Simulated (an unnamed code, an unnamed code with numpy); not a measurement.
# YN: gap against V/V0, fitted and tested on a withheld row

System: YN, 1 Y and 1 N in the cell, space group Fm-3m. Cell as run: a = 3.462, b = 3.462, c = 3.462 Å, angles 60.0, 60.0, 60.0°, 2 atoms. From the study “YN: band edges against volume”.

Method: DFT r2SCAN, scalar-relativistic, plane waves, PAW; PAW set soft_1 (unnamed code). Settings shared by all rows: cutoff 600 eV, 10×10×10 k-mesh. A parabola through the 5 volumes nearest rest with the conduction minimum at X gives dE_g/dlnV = 1.67 eV at V/V0 = 1, and the pressures give a bulk modulus of 170 GPa there, so the gap moves by -10 meV/GPa. Semilocal functionals usually give gaps that are too small, and light masses that are too light along with them. Spin–orbit coupling is left out, which can shift and split bands of the heavier elements.

Symmetry fixes shape and sites; hole masses are thermal values and scatter by a few per cent.

The table, with one value held back:

```
V/V0  gap (eV)
0.88    0.3231
0.91    0.3985
0.94    0.4657
0.96    0.5063
0.98         ?
   1    0.5786
1.02    0.6106
1.04    0.6402
1.06    0.6675
```

Choose a law, fit it, and give the withheld gap (V/V0 = 0.98).

**Law.** While the same band edges bound the gap, it moves smoothly with the deformation; a parabola in u = ln(V/0.98) holds the slope and its change. In symbols, E_g = c0 + c1 u + c2 u², with gap in eV.

**Fit.** Least squares on 8 rows gives c0 = 0.543935, c1 = 1.77383 and c2 = -2.57014.

```
V/V0          u  computed      fit  computed − fit
0.88   -0.10763    0.3231  0.32324        -0.00014
0.91  -0.074108    0.3985  0.39836         0.00014
0.94  -0.041673    0.4657  0.46555         0.00015
0.96  -0.020619    0.5063  0.50627         0.00003
   1   0.020203    0.5786  0.57872        -0.00012
1.02   0.040005    0.6106  0.61078        -0.00018
1.04   0.059423    0.6402  0.64027        -0.00007
1.06   0.078472    0.6675  0.66730         0.00020
```

The slope at u = 0 is 1.77 eV per unit of ln V, the volume deformation potential of the gap.

**Prediction.** At V/V0 = 0.98, u = 0, so the law predicts 0.54393 eV. The computed value is 0.5438 eV, 0.00013 below the prediction (under 0.1 % of it). The row lies between fitted rows, so this is an interpolation. The miss is about equal to the rms residual of the fit, 0.00014.

Wall times in the study that this comes from, which may hold more runs than are used here (unnamed code, r2SCAN, YN, 2 atoms, cutoff 600 eV), all on 4 threads of Intel Xeon Platinum 8488C (Sapphire Rapids), shared host:

| run | k-mesh | dense mesh | runs | wall time |
| --- | --- | --- | --- | --- |
| SCF | 6×6×6 | – | 1 | 0.8 s |
| cell relaxation | 10×10×10 | – | 2 | 3.5 to 3.8 s each |
| SCF | 10×10×10 | – | 9 | 0.98 to 1.4 s each |
| SCF, dense-mesh levels and bands, from a saved state | 10×10×10 | 14×14×14 | 6 | 1.4 to 1.8 s each |
| SCF and states at listed k-points, from a saved state | 10×10×10 | – | 9 | 1.3 to 1.7 s each |
| SCF, dense-mesh levels and bands, from a saved state | 10×10×10 | 16×16×16 | 3 | 1.6 to 1.7 s each |

Each time is that of one step. Some steps read the files of earlier runs, which need not all be listed here.

[Launcher and loader lines and one remark on files are left out of these logs.]

[Logs are printed without paths, hosts, clocks, repeated set-up lines and the standing remarks that a program may print on its own settings, such as how far it seeks lower states.]

[Hosts, paths, dates, database ids (printed as entryN), source tags and the programs' standing remarks are cut or masked in the printed files.]
